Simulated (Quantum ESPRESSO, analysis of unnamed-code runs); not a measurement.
Entries from a set of simulations; values are calculated unless marked as measured.

### HfO2 (P2_1/c), nudged elastic band: V_O hop (2.5 Å) (q = +2) (Quantum ESPRESSO)

The cell holds 47 atoms: 16 Hf and 31 O. Its edges and angles: a = 9.411 Å, b = 8.427 Å, c = 9.411 Å, α = 110.9°, β = 113.5°, γ = 108.4°. It derives from HfO2 (space group P2_1/c). Nearest the centre at fractional (0.641, 0.628, 0.701): O31 at 1.05 Å, Hf8 at 1.85 Å, Hf10 at 1.90 Å, O22 at 2.47 Å, O20 at 2.53 Å, O24 at 2.58 Å, O38 at 2.81 Å, Hf3 at 2.82 Å. The cell carries charge +2.

```
method                                  : Quantum ESPRESSO plane-wave DFT, PBEsol, GBRV 1.5 PBEsol potentials; relaxation of all atoms of a defect supercell at fixed charge in a uniform background (and 1 further level or step)
program                                 : Quantum ESPRESSO 7.5
settings of one run                     : cutoff 489.805 eV, 192 bands, potential files Hf: hf_pbesol_v1.uspp.F.UPF, O: o_pbesol_v1.2.uspp.F.UPF, valence Hf: 12.0, O: 6.0 e, potential kinds Hf: us, O: us, k points zone centre
cost                                    : 3 runs, 36 min in all on 4 MPI ranks of Arm Neoverse V1, shared host (the runs of this entry)
notes                                   : The cell carries charge +2 in a uniform background. The program’s warnings: negative rho. Keep in mind: sampling at the zone centre alone can move energies of charged and open-shell states by tenths of an eV or more in cells of this size; periodic copies of the defect are only 8.4 Å apart; spin–orbit coupling, which can matter with heavy atoms, is left out. The cutoff of 36 Ry is under the 40 Ry advised for these potentials.
barrier forward                         : 1.07 eV
barrier backward                        : 0.13 eV
end less start                          : 0.94 eV
hop length                              : 1.94 Å
band iterations, as the log counts them : 11
```

The top of the band lies 1.07 eV above the start and 0.13 eV above the end. In the end relaxations the farther half of the atoms moved by 0.10 Å r.m.s. or more, so the host itself may distort at this sampling, and part of the barrier may belong to that.

[Logs are printed without paths, hosts, clocks, repeated set-up lines and the standing remarks that a program may print on its own settings, such as how far it seeks lower states.]

[Hosts, paths, dates, database ids (printed as entryN), source tags and the programs' standing remarks are cut or masked in the printed files.]
